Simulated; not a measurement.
# Nb_Si in SiC (F-43m), charge 0, part 2 of 2

One charge state (0) of a substitutional impurity in SiC (F-43m), run in a cell of 64 host atoms with 1 Si taken out and 1 Nb put in.

Plane-wave PAW DFT, PBE; relaxation and single points of a defect supercell.

So far: The starting structure; Relaxing the atoms, PBE.

**3. Single point on the relaxed structure**

Level of this step: plane-wave PAW DFT, PBE; single point of a neutral defect supercell on the structure relaxed with PBE.

The relaxed structure is kept and the sampling changed to a 2×2×2 shifted mesh. This run also reports how far each state near the gap is spread, and the spin density at the nuclei.

The sampling is now a 2×2×2 shifted mesh.

q0_M1.point/input.yaml

```yaml
crystal:
  checkpoint: "../q0_M1.relax_smeared.run"
  host: checkpoint
basis:
  ecutwfc: 420
  xc_grid: 2
hamiltonian:
  xc: pbe
kpoints:
  mp_grid: { grid: [2, 2, 2], shift: [0.5, 0.5, 0.5] }
magnetization:
  spin_polarized: true
  initial_magnetization: 1
  spin_locking: { lock_magnetization: hard }
scf:
  occupations: { method: fermi_dirac, width: 0.01 }
  max_iter: 80
output:
  forces: true
  eigenvalues: true
  charged_corrections:
    epsilon: 7.0
    static_epsilon: 10.39
    defect_position: [0.5, 0.5, 0.5]
  eigenstates: { localisation: true }
  populations: true
  efg: {}
  band_densities: [{ bands: [v1, v1] }, { bands: [c1, c1] }]
  write_density: true
  write_potential: true
  volumetric_format: npy
checkpoint:
  read: "../q0_M1.relax_smeared.run"
  write: "../q0_M1.point.run"
  compress: false
  write_wavefunctions: false
  write_every: 100000
```

The run is started by

```console
> dft run input.yaml --threads 4 --pin off --max-ram 9420MiB --backend cpu --events-out ev --progress --plain --runs-dir out
```

Numbers of over 12 decimals in the logs are rounded to 6 here.

Log:

```text
[...]
Warning: the atoms were moved onto the symmetric positions of the space group found under crystal.symmetry.tolerance 1.0e-5 (fractional; [...]
Warning: checkpoint.read: the run can stay near the saved state's solution: 52 site(s) moved relative to the saved geometry (max |Δs| = 8.446e-6 fractional); [...]
crystal.checkpoint: the structure is that of <dir>, a `relax` run, at its step 8: its result, under pbe at a charge of 0 e; 64 atoms read, 1 with a starting moment; crystal.structure_sha256 for this input is
Nb: output.efg is read without spin–orbit coupling, which moves field gradients at and beside such atoms by some per cent and up to a factor of two; PAW files take it under magnetization.noncollinear and magnetization.spin_orbit
[...]
Crystal: 64 atoms, lattice volume = 672.097 Å³
Basis set: ecut = 420 eV, 13205 PW (Γ), exchange–correlation on 120×120×120 points (8 copies of the dense FFT grid, shifted against one another)
Bands: 197, of which v1, the nominal top of the filled ones, is band 133 counted from 1 (132 counted from 0)
Symmetry: 6 space group operations
[...]
k-points: 2 of 8 (time reversal used)
[...]
Starting moments: Σ|m| = 1 μB on 1 of 64 sites; this step starts from the density that it was given
[...]
iter 1 solved again at ethr=3.82e-4 eV; its pass at ethr=3.10e-3 eV (dr2=1.01e0 eV) is discarded
SCF iter   1: F=—  HF=-32302.206424 eV  |F-HF|=—  |Δ(HF+E_count)|=         —  Δρ=6.30e-3 (↑6.30e-3 ↓2.01e-3)  dr2=9.86e-1  dr2_m=5.77e-2  M=1.000 μB ∫|m|=1.137 μB  β_m=0.30  ethr=3.82e-4  ⟨swp⟩=4.0  Hψ=4763  notcnv=0
[...]
spin=Collinear: Resta preconditioning applied to the charge; magnetization (m = ρ↑ − ρ↓) channel mixes plain (no charge-response kernel on spin).
SCF iter   2: F=—  HF=-32302.129089 eV  |F-HF|=—  |Δ(HF+E_count)|=   7.73e-2  Δρ=2.01e-3 (↑2.01e-3 ↓1.74e-3)  dr2=7.46e-2  dr2_m=8.33e-3  M=1.000 μB ∫|m|=1.098 μB  β_m=0.33  ethr=3.72e-4  ⟨swp⟩=2.5  Hψ=1052  notcnv=0
[...]
SCF iter  10: F=-32302.131168 eV  HF=-32302.131168 eV  |F-HF|=2.36e-10  |Δ(HF+E_count)|=   1.41e-9  Δρ=1.30e-7 (↑1.25e-7 ↓1.30e-7)  dr2=5.14e-10  dr2_m=1.70e-11  M=1.000 μB ∫|m|=1.069 μB  ethr=3.24e-12  ⟨swp⟩=7.0  Hψ=3334  notcnv=0
SCF 1 converged in 10 iterations: F = -32302.131168 eV  dr2 = 5.14e-10
[...]
SCF converged after 10 iterations
Stability checked in part: among states of this total moment the steps that led to this state did not find it unstable. No probe was made; neither looks for a lower state of another moment (fixed_total_moment; see scf.lower_state_search)
Magnetization: 1.0000 μB (133.0000 up, 132.0000 down)
Absolute magnetization: 1.0700 μB (∫|ρ↑−ρ↓|, with the PAW one-centre terms)
[...]
Per-site moments (μB) at R_I (Å): [(0.00131547, 0.779749), (0.00203035, 0.780047), (0.00198523, 0.779108), [... 61 left out ...]
Free energy (F): -32302.131168 eV
[...]
Internal energy: -32302.124339 eV  (E = F + TS)
E sigma→0 (E₀):  -32302.127754 eV
Entropy (-TS):   -0.006829 eV (-0.107 meV/atom)
Fermi energy:    11.559828 (↑ 11.559828, ↓ 10.492035) eV
[...]
--- Forces (eV/Å), atoms counted from 1 ---
  atom   1  Si    -0.12594805     0.12594805    -0.12594805
  atom   2  Si    -0.05848843    -0.08052514     0.08052514
  [... 5 atoms left out ...]
  atom   8  C     -0.26075641    -0.17605159     0.17605159
  [... 22 atoms left out ...]
  atom  31  C     -0.16069957     0.16069957    -0.16069957
  [... 2 atoms left out ...]
  atom  34  Si    -0.44295352     0.00984739    -0.00984739
  [... 9 atoms left out ...]
  atom  44  Si    -0.00984739     0.44295352    -0.00984739
  [... 1 atom left out ...]
  atom  46  C      0.17605159     0.26075641     0.17605159
  [... 3 atoms left out ...]
  atom  50  Si     0.19927866     0.02651591     0.24468884
  atom  51  Si    -0.00984739     0.00984739    -0.44295352
  [... 1 atom left out ...]
  atom  53  C      0.17605159    -0.17605159    -0.26075641
  [... 3 atoms left out ...]
  atom  57  Nb    -0.05606764     0.05606764    -0.05606764
  [... 2 atoms left out ...]
  atom  60  Si    -0.02651591    -0.19927866     0.24468884
  [... 4 atoms left out ...]
  max |Σ_I F_I| component: 6.80e-6 eV/Å
--- PAW observables at the nuclei: V_zz in 10²¹ V/m², potentials from the cell's mean, atoms counted from 1 ---
  [... 14 lines on atoms farther from the defect left out ...]
  atom   8  C  V_zz =    -1.403319   η = 0.0107   by run symmetry: allowed
            electrostatic potential = -418.912325 V   contact ρ = 867.675758 e/Å³   contact ρ_s (e/Å³): all electrons -0.033660, valence -0.038037
  [... 44 lines on atoms farther from the defect left out ...]
  atom  31  C  V_zz =    -1.514362   η = 0.0000   by run symmetry: allowed
[...]
atom  34  Si V_zz =    +1.090734   η = 0.4251   by run symmetry: allowed
[...]
atom  44  Si V_zz =    +1.090734   η = 0.4251   by run symmetry: allowed
[...]
atom  46  C  V_zz =    -1.403319   η = 0.0107   by run symmetry: allowed
[...]
atom  50  Si V_zz =    +1.131737   η = 0.5689   by run symmetry: allowed
[...]
atom  51  Si V_zz =    +1.090734   η = 0.4251   by run symmetry: allowed
[...]
atom  53  C  V_zz =    -1.403319   η = 0.0107   by run symmetry: allowed
[...]
atom  57  Nb V_zz =    -1.720428   η = 0.0000   by run symmetry: allowed
[...]
atom  60  Si V_zz =    +1.131737   η = 0.5689   by run symmetry: allowed
[...]
--- Band table (eV) ---
[...]
[... further k-points left out ...]
--- Löwdin populations: 64 sites ---
  site symbol       q [e]    m [muB]
     0     Si      2.9512     0.0083
     1     Si      2.9539     0.0113
  [... 5 atoms left out ...]
     7      C      4.8940    -0.0059
  [... 22 atoms left out ...]
    30      C      4.9023     0.0136
  [... 2 atoms left out ...]
    33     Si      2.9594     0.0176
  [... 9 atoms left out ...]
    43     Si      2.9594     0.0176
  [... 1 atom left out ...]
    45      C      4.8940    -0.0059
  [... 3 atoms left out ...]
    49     Si      2.9609     0.0167
    50     Si      2.9594     0.0176
  [... 1 atom left out ...]
    52      C      4.8940    -0.0059
  [... 3 atoms left out ...]
    56     Nb     12.0832     0.4117
  [... 2 atoms left out ...]
    59     Si      2.9609     0.0167
  [... 4 atoms left out ...]
  spilling = 0.009491 (of n_electrons = 265.000000)
--- Band densities, each state counted as filled ---
  window                                       electrons  max residual (eV)  cut levels
  bands: [v1, v1]                    1.000000 + 1.000000             2.5e-4           2
  bands: [c1, c1]                    1.000000 + 1.000000             2.4e-4           2
```

The job ended after 50 s (4 threads of Arm Neoverse V1, shared host; peak memory 2.7 GiB; 3.2 min of CPU time).

Under PBE at a 2×2×2 shifted mesh the largest force component on this structure is 0.44 eV/Å, so it isn't at rest in these settings.

States next to the filling edge at the first k-point, on the run's own zero (eigenstates.tsv). The participation number counts the atoms that a state is spread over, of 64; bands count from 0.

```csv
spin,band,energy (eV),occupation,participation,largest share on,share
down,126,8.877,1.00,15.2,C8,0.20
down,127,8.932,1.00,38.0,C64,0.06
down,128,8.935,1.00,36.0,C31,0.07
down,129,8.958,1.00,42.8,C47,0.04
down,130,9.295,1.00,46.6,C5,0.03
down,131,9.298,1.00,46.1,C7,0.04
down,132,11.676,0.00,32.6,Nb57,0.13
down,133,11.720,0.00,26.9,Nb57,0.15
down,134,11.791,0.00,47.4,Nb57,0.07
down,135,12.143,0.00,4.9,Nb57,0.44
down,136,12.152,0.00,5.3,Nb57,0.42
up,127,8.918,1.00,37.7,C64,0.06
up,128,8.919,1.00,38.2,C64,0.06
up,129,8.954,1.00,42.8,C47,0.04
up,130,9.288,1.00,46.5,C5,0.03
up,131,9.289,1.00,46.0,C7,0.04
up,132,11.515,0.99,14.2,Nb57,0.24
up,133,11.573,0.21,8.7,Nb57,0.32
up,134,11.738,0.00,41.4,Nb57,0.09
up,135,11.895,0.00,8.5,Nb57,0.33
up,136,11.942,0.00,12.0,Nb57,0.27
up,137,12.658,0.00,29.6,Nb57,0.14
```

Löwdin populations of the atoms near the centre, and their excess over far atoms of the same element, which can also hold differences between inequivalent host sites (the log counts sites from 0):

```csv
atom,distance from the centre (Å),electrons,excess
Nb57,0.00,12.083,-
C53,2.03,4.894,-0.075
C46,2.03,4.894,-0.075
C8,2.03,4.894,-0.075
C31,2.04,4.902,-0.067
Si51,3.13,2.959,0.005
Si44,3.13,2.959,0.005
Si34,3.13,2.959,0.005
```

The largest moments in the atoms' spheres: Nb57 0.18, C31 0.01, C7 0.00, C47 0.00, C55 0.00, Si28 0.00 μB.

Isotropic hyperfine couplings from the contact spin densities (Fermi contact term with core polarisation, no dipolar part), the largest:

```csv
atom,isotope,distance from the centre (Å),contact spin density (e/Å³),A (MHz)
Nb57,93Nb,0.00,-0.542,-88.1
C7,13C,4.79,0.154,25.7
C47,13C,4.79,0.154,25.7
C55,13C,4.79,0.154,25.7
Si27,29Si,3.15,0.194,-25.6
Si28,29Si,3.15,0.194,-25.6
Si58,29Si,3.15,0.194,-25.6
Si12,29Si,3.14,0.181,-23.8
Si19,29Si,3.14,0.181,-23.8
Si42,29Si,3.14,0.181,-23.8
```

Spin density in the ac plane at fractional y = 0.500, through the centre, with atoms of Si and Nb within 0.45 Å of it.

Ten even steps from '0' (0.00 e/Å³) to '9' (0.11 e/Å³), each cell a mean:
```
0000000000000000000000000
0000000000000000000000000
0000000000000000000000000
0000000000000000000000000
0000000000000000000000000
0000000000000000000000000
0000000000000000000000000
0000000000001100000000000
0000000000013210000000000
0000000000138620000000000
0000000002358643100000000
0000000013985696200000000
0000000012656565200000000
0000000001149721100000000
0000000000025410000000000
0000000000011110000000000
0000000000000000000000000
0000000000000000000000000
0000000000000000000000000
0000000000000000000000000
0000000000000000000000000
0000000000000000000000000
0000000000000000000000000
0000000000000000000000000
```
Columns run along a (8.8 Å), rows up along c (8.8 Å). Atoms in or near the plane, at fractional coordinates: Si at (0.00, 0.00), Si at (0.25, 0.25), Si at (0.00, 0.50), Si at (0.25, 0.75), Si at (0.50, 0.00), Si at (0.75, 0.25), Nb at (0.50, 0.50), Si at (0.75, 0.75).

Valence density in the ac plane at fractional y = 0.500, through the centre, with atoms of Si and Nb within 0.45 Å of it. It is the smooth field of the valence electrons, not physical close to the nuclei.

Ten steps, logarithmic in the rise over the least value, from '_' (0.1 e/Å³) to '@' (5.0 e/Å³), each cell a mean:
```
::--==--::______::--==--::--====::..____..::====--
======----::..::::--============--::....::--======
--======----------======----======--------======--
::::--==============--::::::----============----::
__..::====------==--::..__..::--====----====--::..
____::--==::__::==--::______..::==--....--==--..__
__..::--==--::--==--::..____..--====::::====--..__
..::--============----::....::--============--::..
------====------------------------------======----
========--::::::----==**####++==--::::::::--======
--====--::..__..::--**%%@@@@%%++--........--====--
..--==--..______..--##@@@@@@%%++::..____..::--==::
::--==--::______::--##@@@@@@%%++::..____..::--==--
======--::::..::::--++##%%%%**==--::....::--======
--======------------====++++====------------====--
::::--============----::::::----============----::
__..::--====--====--::......::--====----====--::..
____::--==::..::==--::______..::==--....--==--..__
__..::--==--::--==--::..____..--====::::--==--..__
..::--==============--::....::--============--::::
------======----====----------======----======----
========--::::::----============----::::----======
--====--::..__..::--====----====--........--====--
..--==--..______..--==--..::----::..____..::--==::
```
Columns run along a (8.8 Å), rows up along c (8.8 Å). Atoms in or near the plane, at fractional coordinates: Si at (0.00, 0.00), Si at (0.25, 0.25), Si at (0.00, 0.50), Si at (0.25, 0.75), Si at (0.50, 0.00), Si at (0.75, 0.25), Nb at (0.50, 0.50), Si at (0.75, 0.75).

Electrostatic potential energy in the ac plane at fractional y = 0.500, through the centre, with atoms of Si and Nb within 0.45 Å of it. With pseudopotentials it is smooth inside the atoms' cores, unlike the true potential.

Ten even steps from '0' (-55 eV) to '9' (13 eV), each cell a mean:
```
0269999999730148999999851
4689999999864579999999975
8899999999988899999999998
9999876789999999986679999
9998631379999999852248999
9998400158999999730027999
9998520269999999841137999
9999865689999999975578999
9999988899988899998899999
6789999999864578999999987
2479999998620037999999863
0169999998400016999999840
0269999998510027999999851
4689999999742358999999975
8899999999987789999999998
9999877789999999987789999
9999632379999999852258999
9998510158999999730027999
9998510268999999841037999
9999754589999999874468999
9999988899999999998889999
6789999999976789999999987
2479999999742268999999863
0169999999620038999999840
```
Columns run along a (8.8 Å; values clipped at the 3rd and 97th percentile), rows up along c (8.8 Å). Atoms in or near the plane, at fractional coordinates: Si at (0.00, 0.00), Si at (0.25, 0.25), Si at (0.00, 0.50), Si at (0.25, 0.75), Si at (0.50, 0.00), Si at (0.75, 0.25), Nb at (0.50, 0.50), Si at (0.75, 0.75).

**4. What came out**

| Property | Result |
| --- | --- |
| charge | 0 |
| total moment | 1.00 μB, locked in the input |
| energy gained in the first finished relaxation of this state as set up | 3.74 eV, from the randomly displaced start |
| largest displacement from the ideal sites | 0.14 Å |
| neighbours of Nb57 | C 2.03, C 2.03, C 2.03, C 2.04, Si 3.13, Si 3.13, Si 3.13, Si 3.14, Si 3.14, Si 3.14, Si 3.14, Si 3.14, Si 3.14, Si 3.15 Å |
| move of Nb57 off its site | 0.00 Å |
| states at the filling edge | filled in part |

In words: At charge 0 the cell relaxes by 3.74 eV from its start (a figure that depends in part on that start) in its first finished relaxation; after the last one (PBE) atoms stand up to 0.14 Å from the ideal sites. place-levels (PBE) holds charge 0 at 1 μB. The energy fell by 3.738 eV from the randomly displaced start; against the sites as typed, C31 ends farthest off, by 0.14 Å. Under PBE at a 2×2×2 shifted mesh, some levels at the filling edge are filled in part, under a smearing of 0.01 eV. What this leaves open: the images are only 8.8 Å apart; PBE makes the gap too small and tends to spread out bound carriers; force components of up to 0.44 eV/Å remain in a run at the final settings.

[Logs are printed without paths, hosts, clocks, repeated set-up lines and the standing remarks that a program may print on its own settings, such as how far it seeks lower states.]

[Hosts, paths, dates, database ids (printed as entryN), source tags and the programs' standing remarks are cut or masked in the printed files.]

[A defect's name tells the site on which it was built; relaxed atoms can leave that site.]

[For some hosts the program warned that the k-mesh of the response run may be too coarse for force constants and the static dielectric constant; such warnings are not shown here.]
